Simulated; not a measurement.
## Magnetic state of CoGe from several starts

Aim: find out whether CoGe carries moments, and which collinear order costs least.

Method: PBEsol; plane-wave spin-polarised DFT, collinear, default PAW files, self-consistent single point.

## (1) Set-up

It takes space group P2_13 (No. 198, cubic). The conventional cell has a = 4.579 Å, b = 4.579 Å, c = 4.579 Å, α = 90.00°, β = 90.00°, γ = 90.00°. Co has 7 Ge at 2.36 to 2.57 Å nearest. Ge has 7 Co at 2.36 to 2.57 Å nearest. Farther neighbours are not listed.

## (2) Run 1 (ferro ++++)

A self-consistent run from these starting moments shows which magnetic state they lead to.

All moments start parallel, the simplest order.

File input.yaml:

```yaml
crystal:
  lattice:
    - [4.57947466, 0.0, 0.0]
    - [0.0, 4.57947466, 0.0]
    - [0.0, 0.0, 4.57947466]
  atoms:
    - { symbol: Co, position: [0.13683062, 0.13683062, 0.13683062], spin: 2.0 }
    - { symbol: Co, position: [0.36316938, 0.86316938, 0.63683062], spin: 2.0 }
    - { symbol: Co, position: [0.63683062, 0.36316938, 0.86316938], spin: 2.0 }
    - { symbol: Co, position: [0.86316938, 0.63683062, 0.36316938], spin: 2.0 }
    - { symbol: Ge, position: [0.83980821, 0.83980821, 0.83980821] }
    - { symbol: Ge, position: [0.66019179, 0.16019179, 0.33980821] }
    - { symbol: Ge, position: [0.33980821, 0.66019179, 0.16019179] }
    - { symbol: Ge, position: [0.16019179, 0.33980821, 0.66019179] }
magnetization:
  spin_polarized: true
kpoints:
  mp_grid: { grid: [8, 8, 8] }
hamiltonian:
  xc: pbesol
scf:
  occupations: { method: fermi_dirac, width: 0.05 }
  lower_state_search: "off"
checkpoint:
  write: ground.run
  compress: false
  write_wavefunctions: false
  write_every: 100000
```

The run is started by

```bash
> dft run input.yaml --threads 4 --pin off --max-ram 15360MiB --backend cpu --events-out ev --progress --plain --runs-dir out
```

Numbers of over 12 decimals in the logs are rounded to 6 here.

Output:

```text
Engine: dft, aarch64-unknown-linux-gnu
Pseudopotentials: kind: paw
Pseudopotential: Co, paw, valence charge 17, recommended cutoff 420 eV (normal), Co.paw
Pseudopotential: Ge, paw, valence charge 14, recommended cutoff 420 eV (normal), Ge.paw
Functional definition: PBEsol
  exchange = pbesol_x
  correlation = pbesol_c
Crystal: 8 atoms, lattice volume = 96.039 Å³
Basis set: ecut = 420 eV, 1863 PW (Γ)
Bands: 80, of which v1, the nominal top of the filled ones, is band 62 counted from 1 (61 counted from 0)
Symmetry: 12 space group operations
Space group: P213 (ITA 198), of the structure as read, at distance tolerance 4.6e-5 Å
Magnetic group: BNS 198.9 (UNI 1511), of the structure as read, at distance tolerance 4.6e-5 Å
k-points: 45 of 512 (time reversal used)
Non-local potential: Co, projectors of the file, l = 0: 3, l = 1: 2, l = 2: 3, l = 3: 1
Non-local potential: Ge, projectors of the file, l = 0: 2, l = 1: 2, l = 2: 3, l = 3: 1
PAW form: soft (Blöchl's): semilocal exchange-correlation on the pseudo side does not see the compensation charge
PAW frozen core: Co, regenerated for the run's functional, and the local potential with it (the file was generated under x = pbe(κ = 0.804, μ = 0.219515), c = pbe(β = 0.066725))
PAW frozen core: Ge, regenerated for the run's functional, and the local potential with it (the file was generated under x = pbe(κ = 0.804, μ = 0.219515), c = pbe(β = 0.066725))
PAW one-centre angular grid: Co, 590 points (default); XC on 64 Gauss nodes
PAW one-centre angular grid: Ge, 590 points (default); XC on 64 Gauss nodes
Initial density: superposition of atomic densities (chi_scale 0.1, normalization cell)
Starting moments: Σ|m| = 8 μB on 4 of 8 sites
Initial wavefunctions: pseudopotential atomic-orbital guess
Functional: x = pbesol(κ = 0.804, μ = 0.123457), c = pbesol(β = 0.046)
SCF iter   1: F=—  HF=-37388.886718 eV  |F-HF|=—  |Δ(HF+E_count)|=         —  Δρ=1.60e-1 (↑6.14e-2 ↓1.60e-1)  dr2=1.46e1  dr2_m=9.95e0  M=2.132 μB ∫|m|=3.297 μB  β_m=0.30  ethr=3.10e-3  ⟨swp⟩=5.8  Hψ=23536  notcnv=0  defer=1
preconditioner: auto → Kerker (q_TF=auto, 2.847 Å⁻¹)  [metal: Δε(μ)=0.008 eV  Ē_g=17.778 eV  σ=0.050 eV  W_gap=0.04  n_scr=32 (ndim 8)  ℏωp=36.3 eV  f_vac=0.000  D(μ)=6.01/eV (n_scr^D=80)]
spin=Collinear: Kerker preconditioning applied to the charge; magnetization (m = ρ↑ − ρ↓) channel mixes plain (no charge-response kernel on spin).
SCF iter   2: F=—  HF=-37388.041163 eV  |F-HF|=—  |Δ(HF+E_count)|=   8.46e-1  Δρ=8.76e-2 (↑8.76e-2 ↓6.44e-2)  dr2=1.94e0  dr2_m=4.64e0  M=2.328 μB ∫|m|=3.364 μB  β_m=0.30  ethr=3.10e-3  ⟨swp⟩=2.0  Hψ=10691  notcnv=0  defer=816
SCF iter   3: F=—  HF=-37388.046226 eV  |F-HF|=—  |Δ(HF+E_count)|=   5.06e-3  Δρ=6.55e-2 (↑6.23e-2 ↓6.55e-2)  dr2=1.58e0  dr2_m=3.37e0  M=1.940 μB ∫|m|=2.938 μB  β_m=0.30  ethr=1.56e-3  ⟨swp⟩=2.0  Hψ=8884  notcnv=0  defer=769
SCF iter   4: F=—  HF=-37387.794731 eV  |F-HF|=—  |Δ(HF+E_count)|=   2.51e-1  Δρ=5.27e-2 (↑5.27e-2 ↓3.54e-2)  dr2=2.89e-1  dr2_m=1.69e0  M=1.991 μB ∫|m|=2.879 μB  β_m=0.30  ethr=1.27e-3  ⟨swp⟩=2.8  Hψ=9814  notcnv=0  defer=769
SCF iter   5: F=—  HF=-37387.897268 eV  |F-HF|=—  |Δ(HF+E_count)|=   1.03e-1  Δρ=4.23e-2 (↑4.23e-2 ↓3.76e-2)  dr2=3.04e-2  dr2_m=1.40e0  M=1.676 μB ∫|m|=2.525 μB  β_m=0.30  ethr=2.33e-4  ⟨swp⟩=2.1  Hψ=9070  notcnv=0  defer=751
SCF iter   6: F=—  HF=-37387.986963 eV  |F-HF|=—  |Δ(HF+E_count)|=   8.97e-2  Δρ=3.65e-2 (↑3.65e-2 ↓3.39e-2)  dr2=2.05e-2  dr2_m=1.09e0  M=1.437 μB ∫|m|=2.242 μB  β_m=0.30  ethr=2.45e-5  ⟨swp⟩=2.0  Hψ=12898  notcnv=0  defer=751
SCF iter   7: F=—  HF=-37388.058236 eV  |F-HF|=—  |Δ(HF+E_count)|=   7.13e-2  Δρ=3.51e-2 (↑3.14e-2 ↓3.51e-2)  dr2=9.46e-3  dr2_m=9.74e-1  M=1.138 μB ∫|m|=1.916 μB  β_m=0.30  ethr=1.66e-5  ⟨swp⟩=3.0  Hψ=11651  notcnv=0  defer=751
SCF iter   8: F=—  HF=-37388.120648 eV  |F-HF|=—  |Δ(HF+E_count)|=   6.24e-2  Δρ=3.14e-2 (↑2.81e-2 ↓3.14e-2)  dr2=7.90e-3  dr2_m=7.79e-1  M=0.937 μB ∫|m|=1.659 μB  β_m=0.30  ethr=7.63e-6  ⟨swp⟩=2.0  Hψ=8437  notcnv=0  defer=751
SCF iter   9: F=—  HF=-37388.171220 eV  |F-HF|=—  |Δ(HF+E_count)|=   5.06e-2  Δρ=2.77e-2 (↑2.48e-2 ↓2.77e-2)  dr2=6.22e-3  dr2_m=6.07e-1  M=0.779 μB ∫|m|=1.434 μB  β_m=0.30  ethr=6.37e-6  ⟨swp⟩=2.0  Hψ=8277  notcnv=0  defer=751
SCF iter  10: F=—  HF=-37388.209972 eV  |F-HF|=—  |Δ(HF+E_count)|=   3.88e-2  Δρ=2.35e-2 (↑2.29e-2 ↓2.35e-2)  dr2=3.58e-4  dr2_m=4.74e-1  M=0.643 μB ∫|m|=1.234 μB  β_m=0.30  ethr=5.01e-6  ⟨swp⟩=2.0  Hψ=10629  notcnv=0  defer=751
[...]
spin-set hold released at iteration 11 (site moments contracting): the magnetisation degrees of freedom join the quasi-Newton model from the next iteration; the mixer history was flushed
[...]
SCF iter  14: F=—  HF=-37388.337304 eV  |F-HF|=—  |Δ(HF+E_count)|=   1.50e-2  Δρ=1.14e-3 (↑1.14e-3 ↓8.85e-4)  dr2=9.59e-5  dr2_m=8.10e-4  M=-0.013 μB ∫|m|=0.014 μB  β_m=0.77  ethr=4.27e-8  ⟨swp⟩=3.8  Hψ=16455  notcnv=0  defer=737
SCF iter  15: F=—  HF=-37388.337592 eV  |F-HF|=—  |Δ(HF+E_count)|=   2.89e-4  Δρ=5.54e-4 (↑5.54e-4 ↓1.26e-4)  dr2=2.19e-4  dr2_m=6.27e-5  M=0.005 μB ∫|m|=0.020 μB  β_m=0.73  ethr=4.27e-8  ⟨swp⟩=2.1  Hψ=12171  notcnv=0  defer=737
SCF iter  16: F=—  HF=-37388.337610 eV  |F-HF|=—  |Δ(HF+E_count)|=   1.78e-5  Δρ=5.17e-4 (↑5.61e-5 ↓5.17e-4)  dr2=1.64e-4  dr2_m=5.64e-5  M=0.005 μB ∫|m|=0.015 μB  β_m=0.57  ethr=4.27e-8  ⟨swp⟩=2.0  Hψ=12093  notcnv=0  defer=737
SCF iter  17: F=—  HF=-37388.337605 eV  |F-HF|=—  |Δ(HF+E_count)|=   4.68e-6  Δρ=1.78e-4 (↑2.75e-5 ↓1.78e-4)  dr2=1.47e-5  dr2_m=8.60e-6  M=0.002 μB ∫|m|=0.006 μB  β_m=0.72  ethr=4.27e-8  ⟨swp⟩=2.1  Hψ=7998  notcnv=0  defer=737
SCF iter  18: F=—  HF=-37388.337608 eV  |F-HF|=—  |Δ(HF+E_count)|=   2.44e-6  Δρ=3.37e-5 (↑1.03e-5 ↓3.37e-5)  dr2=1.14e-6  dr2_m=1.53e-7  M=0.000 μB ∫|m|=0.001 μB  β_m=0.77  ethr=1.19e-8  ⟨swp⟩=1.5  Hψ=7348  notcnv=0  defer=737
iter 19 did not close the SCF: its close was put off for a magnetic moment that had not settled (scf_convergence_deferred on its scf_iter line)
SCF iter  19: F=-37388.337608 eV  HF=-37388.337608 eV  |F-HF|=1.52e-8  |Δ(HF+E_count)|=   3.35e-8  Δρ=2.29e-6 (↑1.69e-6 ↓2.29e-6)  dr2=6.58e-9  dr2_m=1.50e-9  M=0.000 μB ∫|m|=0.000 μB  β_m=0.68  ethr=8.06e-11  ⟨swp⟩=1.0  Hψ=19633  notcnv=0
iter 20 did not close the SCF: its close was put off for a magnetic moment that had not settled (scf_convergence_deferred on its scf_iter line)
SCF iter  20: F=-37388.337608 eV  HF=-37388.337608 eV  |F-HF|=4.83e-9  |Δ(HF+E_count)|=   4.75e-9  Δρ=1.96e-6 (↑1.96e-6 ↓1.89e-6)  dr2=7.72e-9  dr2_m=1.77e-10  M=-0.000 μB ∫|m|=0.000 μB  β_m=0.84  ethr=5.30e-12  ⟨swp⟩=1.0  Hψ=18168  notcnv=0
SCF iter  21: F=-37388.337608 eV  HF=-37388.337608 eV  |F-HF|=2.08e-9  |Δ(HF+E_count)|=  4.37e-11  Δρ=9.27e-7 (↑8.83e-7 ↓9.27e-7)  dr2=2.10e-9  dr2_m=1.17e-11  M=-0.000 μB ∫|m|=0.000 μB  ethr=5.30e-12  ⟨swp⟩=1.0  Hψ=14010  notcnv=0
WARN: the starting moments were not kept: the SCF closed with an absolute magnetisation of 5.7e-6 μB, where they sum to 8 μB in size (4 sites). That is at most 0.1 of that sum. Measured as dr2_m measures the in/out step, that magnetisation stands 4.5e-12 eV from none, at or under the dr2_threshold of 1.0e-7 eV: it is no larger than a step whose dr2_m would equal this threshold. The system may hold no moment; this SCF [...]
SCF 1 converged in 21 iterations: F = -37388.337608 eV  dr2 = 2.10e-9
  greatest PAW one-centre occupation: 1.001 electrons in one spin orbital (limit 2), on the Co atom at site 1 (counted from 0), in its partial waves of l = 1
SCF converged after 21 iterations
Magnetization: -0.0000 μB (62.0000 up, 62.0000 down)
Absolute magnetization: 0.0000 μB (∫|ρ↑−ρ↓|, with the PAW one-centre terms)
Spin contamination: 0.0000 ħ² per cell (⟨S²⟩ above its minimum at these occupations)
Per-site moments (μB) at R_I (Å): [(-5.22953394393948e-7, 0.971828), (-5.229533947525926e-7, 0.971828), (-5.229533944231718e-7, 0.971828), (-5.229533945392935e-7, 0.971828), (5.133568287337059e-8, 0.971828), (5.1335683093362564e-8, 0.971828), (5.133568289881084e-8, 0.971828), (5.133568252978822e-8, 0.971828)]
Free energy (F): -37388.337608 eV
Harris-Foulkes:  -37388.337608 eV  (|F-HF|=2.08e-9)
Internal energy: -37388.317786 eV  (E = F + TS)
E sigma→0 (E₀):  -37388.327697 eV
Entropy (-TS):   -0.019822 eV (-2.478 meV/atom)
Fermi energy:    17.695082 eV
--- Per-component energies (eV) ---
  E_band       = -1128.330175
  E_kinetic    = 2282.673082
  E_local      = -19312.745429  (includes V_loc(G=0)·N_el)
  E_nonlocal   = 3528.530957
  E_hartree    = 8346.964427
  E_xc         = -938.379349
  E_vxc        = -1087.221709  (∫ρ·V_xc dr)
  E_paw        = -13865.162577  (= ΣΔE_a)
  E_vpaw       = -3233.502422  (= ΣTr[D̂ρ^β])
  E_aug_tail   = 0.001097  (compensation charges beyond the density's cutoff)
  E_ewald      = -17434.625417
  E_core_change = 4.425422  (= ΣΔE_core)
  E_smearing   = -0.019822  (= −TS)
  E_closure    = -0.000000  (closes the sum)
  Σ components = -37388.337608   (vs F -37388.337608, Δ=0.00e0)
```

The job ended after 41 s (4 threads of Arm Neoverse V1, shared host; peak memory 0.76 GiB; 2.6 min of CPU time).

The site moment vanishes on all atoms.

The run ends non-magnetic by the rule used here (no moment over 0.15 μB; the largest is 0.000).

## (3) Order 2, typed as antiferro ++−−

Opposed moments come next; the k mesh has the same density, so that energies compare.

input.yaml: that of step 2 with these lines changed.

```diff
@@ -8,4 +8,4 @@
     - { symbol: Co, position: [0.36316938, 0.86316938, 0.63683062], spin: 2.0 }
-    - { symbol: Co, position: [0.63683062, 0.36316938, 0.86316938], spin: 2.0 }
-    - { symbol: Co, position: [0.86316938, 0.63683062, 0.36316938], spin: 2.0 }
+    - { symbol: Co, position: [0.63683062, 0.36316938, 0.86316938], spin: -2.0 }
+    - { symbol: Co, position: [0.86316938, 0.63683062, 0.36316938], spin: -2.0 }
     - { symbol: Ge, position: [0.83980821, 0.83980821, 0.83980821] }
```

Output:

```text
[...]
Crystal: 8 atoms, lattice volume = 96.039 Å³
Basis set: ecut = 420 eV, 1863 PW (Γ)
Bands: 80, of which v1, the nominal top of the filled ones, is band 62 counted from 1 (61 counted from 0)
Symmetry: 2 space group operations
[...]
k-points: 170 of 512 (time reversal used)
[...]
Starting moments: Σ|m| = 8 μB on 4 of 8 sites
Starting magnetic order: altermagnet, d-wave, planar spin-momentum locking; spin-degenerate planes through Γ normal to [0 1 0], [1 0 0] of the run's lattice
[...]
SCF iter   1: F=—  HF=-37389.252242 eV  |F-HF|=—  |Δ(HF+E_count)|=         —  Δρ=1.10e-1 (↑1.10e-1 ↓1.10e-1)  dr2=1.40e1  dr2_m=7.80e0  M=0.000 μB ∫|m|=3.569 μB  β_m=0.30  ethr=3.10e-3  ⟨swp⟩=5.2  Hψ=86046  notcnv=0  defer=1090
[...]
SCF iter  22: F=-37388.337608 eV  HF=-37388.337608 eV  |F-HF|=7.28e-12  |Δ(HF+E_count)|=   1.06e-9  Δρ=5.09e-7 (↑4.19e-7 ↓5.09e-7)  dr2=1.71e-10  dr2_m=1.22e-10  M=-0.000 μB ∫|m|=0.000 μB  ethr=1.28e-11  ⟨swp⟩=1.0  Hψ=58450  notcnv=0
[...]
SCF 1 converged in 22 iterations: F = -37388.337608 eV  dr2 = 1.71e-10
[...]
SCF converged after 22 iterations
Magnetization: -0.0000 μB (62.0000 up, 62.0000 down)
Absolute magnetization: 0.0000 μB (∫|ρ↑−ρ↓|, with the PAW one-centre terms)
[...]
Per-site moments (μB) at R_I (Å): [(-7.607307196116583e-6, 0.971828), (-7.607307196212171e-6, 0.971828), (7.400058598312708e-6, 0.971828), (7.400058597911774e-6, 0.971828), (2.8161845285179467e-8, 0.971828), (2.8161845315657142e-8, 0.971828), (-2.313424716500402e-9, 0.971828), (-2.3134246270910223e-9, 0.971828)]
Free energy (F): -37388.337608 eV
[...]
Internal energy: -37388.317786 eV  (E = F + TS)
E sigma→0 (E₀):  -37388.327697 eV
Entropy (-TS):   -0.019822 eV (-2.478 meV/atom)
Fermi energy:    17.695073 eV
[...]
```

Elapsed: 2.7 min, on 4 threads; peak memory 1.8 GiB.

The site moment vanishes on all atoms.

The run ends non-magnetic by the rule used here (no moment over 0.15 μB; the largest is 0.000).

## (4) Summary of results

```json
{
  "lowest state found": "non-magnetic",
  "starts that kept a moment": "0 of 2"
}
```

What this shows: None of the 2 starts keeps a moment, so these runs find no magnetism at this level; orders in larger cells may still exist. The runs' energies spread over under 0.001 meV an atom.

What this leaves open: Only free energies at a smearing of 0.05 eV are compared; with states at the Fermi level the differences shift at zero width. Only 1 distinct collinear end states were compared; further patterns, canted and longer-period orders are not in the ranking. The cell is a computed entry of a database, at its computed volume; whether it is the phase that this substance takes at low temperature was not checked, so the results belong to this structure alone. The program's own search for lower states was off in the run that this rests on.

[Logs and program files are shortened in this print: banners, set-up blocks, solver, clock and traceback lines can be left out without a mark of their own.]

[Logs are printed without paths, hosts, clocks, repeated set-up lines and the standing remarks that a program may print on its own settings, such as how far it seeks lower states.]

[Hosts, paths, dates, database ids (printed as entryN), source tags and the programs' standing remarks are cut or masked in the printed files.]

[Where a cell is said to come from a database of computed structures, the database is the Materials Project.]
